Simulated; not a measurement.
# V_O (+2) in a 80-atom cell of Al2O3 (R-3c)

Wanted: the geometry of V_O at charge +2 in Al2O3 (R-3c), and the states that it brings. We take a cell of 80 host atoms with 1 O taken out.

Method: plane-wave PAW DFT, r2SCAN; relaxation and single points of a defect supercell at fixed charge in a uniform background.

## (1) Set-up

The cell holds 79 atoms: 32 Al and 47 O. Its edges and angles: a = 10.259 Å, b = 10.259 Å, c = 10.259 Å, α = 55.3°, β = 55.3°, γ = 55.3°. It derives from Al2O3 (space group R-3c). Nearest the centre at fractional (0.625, 0.278, 0.472): Al41 at 1.86 Å, Al2 at 1.86 Å, Al53 at 1.97 Å, Al52 at 1.97 Å, O16 at 2.53 Å, O79 at 2.53 Å, O57 at 2.62 Å, O18 at 2.62 Å. The cell carries charge +2.

Coordinates:

```xyz
79
Lattice="4.7587 2.7475 8.6632 -4.7587 2.7475 8.6632 0.0000 -5.4949 8.6632" Properties=species:S:1:pos:R:3 pbc="T T T"
Al    0.0000    0.0000    8.4218
Al    0.0000    0.0000   11.0704
Al    0.0000    0.0000    1.9244
Al    0.0000    0.0000    4.5730
O     0.9215   -1.3737    5.4145
O     1.6504    0.1111    7.5803
O    -1.6504   -0.1111    5.4145
O     0.7290    1.4849    5.4145
O    -0.7290   -1.4849    7.5803
O    -0.9215    1.3737    7.5803
Al    0.0000   -2.7475   12.7534
Al    0.0000   -2.7475   15.4020
Al    0.0000   -2.7475    6.2560
Al    0.0000   -2.7475    8.9046
O     0.9215   -4.1212    9.7461
O     1.6504   -2.6363   11.9119
O    -1.6504   -2.8586    9.7461
O     0.7290   -1.2626    9.7461
O    -0.7290   -4.2323   11.9119
O    -0.9215   -1.3737   11.9119
Al   -2.3794    1.3737   12.7534
Al   -2.3794    1.3737   15.4020
Al   -2.3794    1.3737    6.2560
Al   -2.3794    1.3737    8.9046
O    -1.4579    0.0000    9.7461
O    -0.7290    1.4849   11.9119
O    -4.0298    1.2626    9.7461
O    -1.6504    2.8586    9.7461
O    -3.1083   -0.1111   11.9119
O    -3.3008    2.7475   11.9119
Al   -2.3794   -1.3737   17.0850
Al   -2.3794   -1.3737   19.7336
Al   -2.3794   -1.3737   10.5876
Al   -2.3794   -1.3737   13.2362
O    -1.4579   -2.7475   14.0777
O    -0.7290   -1.2626   16.2435
O    -4.0298   -1.4849   14.0777
O    -1.6504    0.1111   14.0777
O    -3.1083   -2.8586   16.2435
O    -3.3008    0.0000   16.2435
Al    2.3794    1.3737   12.7534
Al    2.3794    1.3737   15.4020
Al    2.3794    1.3737    6.2560
Al    2.3794    1.3737    8.9046
O     3.3008    0.0000    9.7461
O     4.0298    1.4849   11.9119
O     0.7290    1.2626    9.7461
O     3.1083    2.8586    9.7461
O     1.4579    2.7475   11.9119
Al    2.3794   -1.3737   17.0850
Al    2.3794   -1.3737   19.7336
Al    2.3794   -1.3737   10.5876
Al    2.3794   -1.3737   13.2362
O     3.3008   -2.7475   14.0777
O     4.0298   -1.2626   16.2435
O     0.7290   -1.4849   14.0777
O     3.1083    0.1111   14.0777
O     1.6504   -2.8586   16.2435
O     1.4579    0.0000   16.2435
Al    0.0000    2.7475   17.0850
Al    0.0000    2.7475   19.7336
Al    0.0000    2.7475   10.5876
Al    0.0000    2.7475   13.2362
O     0.9215    1.3737   14.0777
O     1.6504    2.8586   16.2435
O    -1.6504    2.6363   14.0777
O     0.7290    4.2323   14.0777
O    -0.7290    1.2626   16.2435
O    -0.9215    4.1212   16.2435
Al    0.0000    0.0000   21.4166
Al    0.0000    0.0000   24.0652
Al    0.0000    0.0000   14.9192
Al    0.0000    0.0000   17.5678
O     0.9215   -1.3737   18.4093
O     1.6504    0.1111   20.5751
O    -1.6504   -0.1111   18.4093
O     0.7290    1.4849   18.4093
O    -0.7290   -1.4849   20.5751
O    -0.9215    1.3737   20.5751
```

Screening for the image-charge correction: ε∞ = (3.28, 3.28, 3.25), ε0 = (9.55, 9.55, 11.60), computed on the host (DFPT, PBEsol).

The cell's shortest repeat is 9.5 Å.

## (2) Relaxing the atoms, r2SCAN

Random displacements of about 0.05 Å break the site symmetry at the start, so that the relaxation can reach a distorted minimum if there is one. Forces are taken at one point at (¼, ¼, ¼). The cell holds 2 electrons fewer than the neutral one, with a uniform background that keeps it neutral on the whole.

File qp2.relax/input.yaml:

```yaml
crystal:
  lattice:
    - [2.37936662, 1.37372796, 4.3315957]
    - [-2.37936662, 1.37372796, 4.3315957]
    - [0.0, -2.74745592, 4.3315957]
  atoms:
    - { symbol: Al, position: [0.6480888, 0.6480888, 0.6480888] }
    - { symbol: Al, position: [0.8519112, 0.8519112, 0.8519112] }
    - { symbol: Al, position: [0.1480888, 0.1480888, 0.1480888] }
    - { symbol: Al, position: [0.3519112, 0.3519112, 0.3519112] }
    - { symbol: O, position: [0.44363392, 0.05636608, 0.75] }
    - { symbol: O, position: [0.94363392, 0.25, 0.55636608] }
    - { symbol: O, position: [0.05636608, 0.75, 0.44363392] }
    - { symbol: O, position: [0.75, 0.44363392, 0.05636608] }
    - { symbol: O, position: [0.25, 0.55636608, 0.94363392] }
    - { symbol: O, position: [0.55636608, 0.94363392, 0.25] }
  supercell: [2, 2, 2]
  defects: [{ vacancy: 48 }]
total_charge: 2
basis:
  ecutwfc: 500
  xc_grid: 2
hamiltonian:
  xc: r2scan
kpoints:
  mp_grid: { grid: [1, 1, 1], shift: [0.25, 0.25, 0.25] }
scf:
  occupations: { method: fixed }
  max_iter: 100
output:
  forces: true
  charged_corrections: { epsilon: [3.28, 3.28, 3.25], static_epsilon: [9.55, 9.55, 11.6] }
relax:
  f_tol: 0.02
  max_steps: 80
  random_displacement: { amplitude: 0.05, seed: 132 }
checkpoint:
  write: "../qp2.relax.run"
  compress: false
  write_wavefunctions: true
  write_every: 100000
```

Launch:

```sh
> dft run input.yaml --threads 4 --pin off --max-ram 6594MiB --backend cpu --events-out ev --progress --plain --runs-dir out
```

Numbers of over 12 decimals in the logs are rounded to 6 here.

Output:

```text
[... repeated set-up lines and file paths are left out, and long positions are rounded to six places ...]
Engine: dft, aarch64-unknown-linux-gnu
Pseudopotentials: kind: paw
Pseudopotential: Al, paw, valence charge 3, recommended cutoff 500 eV (meta_gga), Al.paw
Pseudopotential: O, paw, valence charge 6, recommended cutoff 500 eV (meta_gga), O.paw
Functional definition: r2SCAN
  parameter k0 = 0.174
  parameter k1 = 0.065
  parameter a1 = 4.9479
  exchange = r2scan_x(k0 = k0, k1 = k1, a1 = a1)
  correlation = r2scan_c
Crystal: 79 atoms, lattice volume = 679.597 Å³
Basis set: ecut = 500 eV, 17281 PW (Γ), exchange–correlation on 150×150×150 points (8 copies of the dense FFT grid, shifted against one another)
Bands: 267, of which v1, the nominal top of the filled ones, is band 188 counted from 1 (187 counted from 0)
Symmetry: 1 space group operations
k-points: 1
Non-local potential: Al, projectors of the file, l = 0: 2, l = 1: 2, l = 2: 1
Non-local potential: O, projectors of the file, l = 0: 2, l = 1: 2, l = 2: 1
PAW form: soft (Blöchl's): semilocal exchange-correlation on the pseudo side does not see the compensation charge
PAW frozen core: Al, regenerated for the run's functional (the file was generated under x = pbe(κ = 0.804, μ = 0.219515), c = pbe(β = 0.066725))
PAW frozen core: O, regenerated for the run's functional (the file was generated under x = pbe(κ = 0.804, μ = 0.219515), c = pbe(β = 0.066725))
PAW one-centre angular grid: Al, 302 points (default); XC on 160 Gauss nodes
PAW one-centre angular grid: O, 302 points (default); XC on 160 Gauss nodes
Initial density: superposition of atomic densities (neutral atoms scaled as one to the charged cell's electrons: chi_scale 0, normalization atom), corrected by the library's trained network
Initial wavefunctions: pseudopotential atomic-orbital guess
Functional: x = r2scan, c = r2scan; τ floored in thin density (d = 2e-4 eV/Å³)
SCF iter   1: F=—  HF=-44166.599368 eV  |F-HF|=—  |Δ(HF+E_count)|=         —  Δρ=2.37e-2  dr2=1.02e1  dr2_τ=5.56e0  ethr=1.77e-3  ⟨swp⟩=4.0  Hψ=859  notcnv=0  defer=77
preconditioner: auto → Resta (q_TF=auto, 2.472 Å⁻¹)  ε∞=3.1  [insulator: Δε(μ)=3.113 eV  Ē_g=18.990 eV  n_scr=174 (ndim 8)  ℏωp=27.6 eV  f_vac=0.000  ε∞_Penn≈3.1]
SCF iter   2: F=—  HF=-44167.806637 eV  |F-HF|=—  |Δ(HF+E_count)|=    1.21e0  Δρ=1.09e-2  dr2=2.10e0  dr2_τ=6.01e-2  ethr=1.77e-3  ⟨swp⟩=4.0  Hψ=468  notcnv=0  defer=77
SCF iter   3: F=—  HF=-44167.290792 eV  |F-HF|=—  |Δ(HF+E_count)|=   5.16e-1  Δρ=3.12e-3  dr2=6.55e-2  dr2_τ=9.99e-3  ethr=5.58e-4  ⟨swp⟩=3.0  Hψ=339  notcnv=0  defer=77
SCF iter   4: F=—  HF=-44167.292326 eV  |F-HF|=—  |Δ(HF+E_count)|=   1.53e-3  Δρ=1.32e-3  dr2=1.23e-2  dr2_τ=9.93e-4  ethr=1.74e-5  ⟨swp⟩=3.0  Hψ=420  notcnv=0  defer=77
SCF iter   5: F=—  HF=-44167.294167 eV  |F-HF|=—  |Δ(HF+E_count)|=   1.84e-3  Δρ=5.06e-4  dr2=1.42e-3  dr2_τ=1.91e-4  ethr=3.27e-6  ⟨swp⟩=3.0  Hψ=383  notcnv=0  defer=77
SCF iter   6: F=—  HF=-44167.294271 eV  |F-HF|=—  |Δ(HF+E_count)|=   1.03e-4  Δρ=1.88e-4  dr2=1.95e-4  dr2_τ=2.21e-5  ethr=3.78e-7  ⟨swp⟩=2.0  Hψ=381  notcnv=0  defer=77
SCF iter   7: F=—  HF=-44167.294384 eV  |F-HF|=—  |Δ(HF+E_count)|=   1.13e-4  Δρ=6.34e-5  dr2=2.45e-5  dr2_τ=2.22e-6  ethr=5.19e-8  ⟨swp⟩=2.0  Hψ=383  notcnv=0  defer=77
SCF iter   8: F=-44167.294391 eV  HF=-44167.294392 eV  |F-HF|=9.92e-7  |Δ(HF+E_count)|=   8.54e-6  Δρ=2.76e-5  dr2=4.48e-6  dr2_τ=5.42e-7  ethr=2.66e-9  ⟨swp⟩=4.0  Hψ=788  notcnv=0
SCF 1 converged in 8 iterations: F = -44167.294391 eV  dr2 = 4.48e-6
  greatest PAW one-centre occupation: 0.869 electrons in one spin orbital (limit 2), on the O atom at site 78 (counted from 0), in its partial waves of l = 0
relax step   1: F+E_penalty+E_count = -44167.29439106 eV  Δ(F+E_penalty+E_count) = +0.000e0 eV  max|allowed force component| = 4.700e0 eV/Å  Δτ_max = 0.0000 Å  (8 SCF iters, dr2 threshold 1.00e-5 eV, accepted)
[... the SCF cycles and remarks between the steps are left out from here to the last step ...]
relax step   2: F+E_penalty+E_count = -44171.16637507 eV  Δ(F+E_penalty+E_count) = -3.872e0 eV  max|allowed force component| = 2.390e0 eV/Å  Δτ_max = 0.1974 Å  (6 SCF iters, dr2 threshold 1.00e-4 eV, accepted)
relax step   3: F+E_penalty+E_count = -44172.38305847 eV  Δ(F+E_penalty+E_count) = -1.217e0 eV  max|allowed force component| = 1.022e0 eV/Å  Δτ_max = 0.2000 Å  (6 SCF iters, dr2 threshold 1.00e-4 eV, accepted)
relax step   4: F+E_penalty+E_count = -44172.53864956 eV  Δ(F+E_penalty+E_count) = -1.556e-1 eV  max|allowed force component| = 8.786e-2 eV/Å  Δτ_max = 0.0540 Å  (5 SCF iters, dr2 threshold 1.00e-4 eV, accepted)
relax step   5: F+E_penalty+E_count = -44172.54042654 eV  Δ(F+E_penalty+E_count) = -1.777e-3 eV  max|allowed force component| = 6.658e-3 eV/Å  Δτ_max = 0.0076 Å  (5 SCF iters, dr2 threshold 4.82e-7 eV, accepted)
iter 1 solved again at ethr=1.06e-10 eV; its pass at ethr=3.10e-3 eV (dr2=3.97e-7 eV) is discarded
SCF iter   1: F=—  HF=-44172.540427 eV  |F-HF|=—  |Δ(HF+E_count)|=         —  Δρ=8.32e-6  dr2=3.97e-7  dr2_τ=7.00e-8  ethr=1.06e-10  ⟨swp⟩=1.0  Hψ=608  notcnv=0  defer=74
SCF iter   2: F=-44172.540427 eV  HF=-44172.540427 eV  |F-HF|=1.71e-8  |Δ(HF+E_count)|=   7.00e-8  Δρ=2.81e-6  dr2=6.64e-8  dr2_τ=7.17e-9  ethr=2.66e-11  ⟨swp⟩=3.0  Hψ=852  notcnv=0
SCF 6 converged in 2 iterations: F = -44172.540427 eV  dr2 = 6.64e-8
relax step   6: F+E_penalty+E_count = -44172.54042668 eV  Δ(F+E_penalty+E_count) = -1.417e-7 eV  max|allowed force component| = 6.668e-3 eV/Å  Δτ_max = 0.0000 Å  (2 SCF iters, accepted)
NSCF: frozen V_eff on 1 k-points
the band table was solved once a step of the walk had ended and its energy, with any forces and stress, was formed, with the checks that follow a solve (1419 applications of the Hamiltonian). They found nothing against the state; [...]
iter 1 solved again at ethr=1.77e-11 eV; its pass at ethr=3.10e-3 eV (dr2=6.64e-8 eV) is discarded
SCF iter   1: F=—  HF=-44172.540427 eV  |F-HF|=—  |Δ(HF+E_count)|=         —  Δρ=2.81e-6  dr2=6.64e-8  dr2_τ=7.15e-9  ethr=1.77e-11  ⟨swp⟩=1.0  Hψ=745  notcnv=0
SCF iter   2: F=-44172.540427 eV  HF=-44172.540427 eV  |F-HF|=2.92e-9  |Δ(HF+E_count)|=   6.93e-9  Δρ=1.54e-6  dr2=2.41e-8  dr2_τ=3.68e-10  ethr=1.77e-11  ⟨swp⟩=3.0  Hψ=543  notcnv=0
SCF 7 converged in 2 iterations: F = -44172.540427 eV  dr2 = 2.41e-8
NSCF: frozen V_eff on 1 k-points
the band table was solved once a step of the walk had ended and its energy, with any forces and stress, was formed, with the checks that follow a solve (914 applications of the Hamiltonian). They found nothing against the state; [...]
SCF converged after 2 iterations
Free energy (F): -44172.540427 eV
Harris-Foulkes:  -44172.540427 eV  (|F-HF|=2.92e-9)
Internal energy: -44172.540427 eV  (E = F + TS)
E sigma→0 (E₀):  -44172.540427 eV
Fermi energy:    7.177237 eV
--- Per-component energies (eV) ---
  E_band       = 227.259242
  E_kinetic    = 9332.840203
  E_local      = -16039.485987  (includes V_loc(G=0)·N_el)
  E_nonlocal   = 2496.390799
  E_hartree    = 6025.275507
  E_xc         = -4716.645795
  E_vxc        = -6096.293852  (∫ρ·V_xc dr)
  E_paw        = -22690.474561  (= ΣΔE_a)
  E_vpaw       = -1886.445148  (= ΣTr[D̂ρ^β])
  E_aug_tail   = 0.048812  (compensation charges beyond the density's cutoff)
  E_vtau       = 369.655569  (kinetic-family band-sum trace: ∫τ·v_τ [+ j·A + Jᵃ·Aᵃ] dr)
  E_ewald      = -18577.064724
  E_core_change = -3.424680  (= ΣΔE_core)
  E_smearing   = -0.000000  (= −TS)
  E_closure    = -0.000000  (closes the sum)
  E_deformation_potential = 37.164452  (in the stress; not in F)
  Σ components = -44172.540427   (vs F -44172.540427, Δ=0.00e0)
--- Forces (eV/Å), atoms counted from 1 ---
  atom   1  Al    -0.00365416     0.00310181     0.00410897
  atom   2  Al    -0.00130783     0.00266335    -0.00011117
  [... 13 atoms left out ...]
  atom  16  O     -0.00111624    -0.00312776    -0.00188438
  [... 1 atom left out ...]
  atom  18  O      0.00304920    -0.00102308    -0.00141291
  [... 22 atoms left out ...]
  atom  41  Al    -0.00054618     0.00179954    -0.00062540
  [... 3 atoms left out ...]
  atom  45  O      0.00207918    -0.00106867     0.00015042
  [... 6 atoms left out ...]
  atom  52  Al     0.00275112     0.00337727     0.00186806
  atom  53  Al    -0.00416775    -0.00012094    -0.00030172
  [... 2 atoms left out ...]
  atom  56  O      0.00032415     0.00108874    -0.00091536
  atom  57  O     -0.00068837    -0.00234186     0.00052135
  [... 21 atoms left out ...]
  atom  79  O      0.00174104     0.00409550    -0.00135255
  max |Σ_I F_I| component: 8.59e-4 eV/Å
--- Charged-cell corrections in eV (Makov–Payne, q = +2.000 e, ε = [9.550, 9.550, 11.600]) ---
  F (periodic)     = -44172.540427  (uncorrected; the corrections below are reported, never added to it)
  E_corr1          = +0.928485  (monopole, q²α_M/2ε̄L, of the cell on which ε is isotropic)
  F Makov-Payne    = -44171.611942  (F + E_corr1; no measured alignment; for a localised charge, not one spread in a band: unchecked)
  no potential alignment in this run, which stands beside a crystal: run the host's input off dft write-host-input, and read the two finished runs by dft place-levels (neither reads a slab, a wire or a sheet, whose cell leaves a vacuum)
--- Band table (eV) ---
  k-point 0: bands = ["-12.8469", "-12.3556", "-12.0168", "-11.9489", [... 259 left out ...] "21.4111", "21.4819", "21.5251", "21.5746"]
--- Relaxed structure (6 steps of the walk, 6 accepted, 0 SCFs on fresh bases) ---
  F+E_penalty+E_count = -44172.54042668 eV   max|allowed force component| = 6.668e-3 eV/Å
  atoms:
    - { symbol: Al, position: [0.321528, 0.321321, 0.320712] }
    - { symbol: Al, position: [0.394913, 0.446749, 0.417636] }
    [... 13 atoms left out ...]
    - { symbol: O, position: [0.478333, 0.129855, 0.764307] }
    [... 1 atom left out ...]
    - { symbol: O, position: [0.378835, 0.225335, 0.526609] }
    [... 22 atoms left out ...]
    - { symbol: Al, position: [0.854837, 0.331796, 0.302682] }
    [... 3 atoms left out ...]
    - { symbol: O, position: [0.716548, 0.037970, 0.377947] }
    [... 6 atoms left out ...]
    - { symbol: Al, position: [0.566861, 0.055653, 0.584631] }
    - { symbol: Al, position: [0.682859, 0.164807, 0.693799] }
    [... 2 atoms left out ...]
    - { symbol: O, position: [0.533191, 0.371493, 0.711536] }
    - { symbol: O, position: [0.870884, 0.222825, 0.524106] }
    [... 21 atoms left out ...]
    - { symbol: O, position: [0.771437, 0.985050, 0.619652] }
```

Elapsed: 84 s, on 4 threads of Arm Neoverse V2, shared host; peak memory 1.8 GiB.

Relaxation path:

```
step  energy less that of the first step (eV)  largest force component (eV/Å)
   1                                   0.0000                          4.7005
   2                                  -3.8720                          2.3896
   3                                  -5.0887                          1.0221
   4                                  -5.2443                          0.0879
   5                                  -5.2460                          0.0067
   6                                  -5.2460                          0.0067
```

The atoms that moved most (Å, from the sites as typed, ahead of the random displacement, the mean shift of all atoms taken out):

```
atom      dx      dy      dz  length
 Al2  -0.247   0.016  -0.155   0.292
Al41   0.109   0.222   0.155   0.292
Al52   0.053  -0.130  -0.124   0.187
Al53   0.086  -0.111   0.124   0.187
 O25  -0.079  -0.036  -0.064   0.108
  O7   0.071   0.051   0.064   0.108
 O16   0.008   0.106  -0.016   0.108
 O79  -0.095   0.046   0.016   0.107
```

The largest force component ends at 0.0067 eV/Å, within the tolerance of 0.02 eV/Å. The energy fell by 5.25 eV, counted from the randomly displaced start.

The atoms nearest to the centre after the run:

```
atom  distance (Å)
Al41         2.145
 Al2         2.149
Al53         2.151
Al52         2.159
 O16         2.418
 O79         2.419
 O57         2.557
 O18         2.566
 O56         2.621
```

(Part 1 of 2 ends here.)

[Logs are printed without paths, hosts, clocks, repeated set-up lines and the standing remarks that a program may print on its own settings, such as how far it seeks lower states.]

[Hosts, paths, dates, database ids (printed as entryN), source tags and the programs' standing remarks are cut or masked in the printed files.]

[A defect's name tells the site on which it was built; relaxed atoms can leave that site.]

[For some hosts the program warned that the k-mesh of the response run may be too coarse for force constants and the static dielectric constant; such warnings are not shown here.]
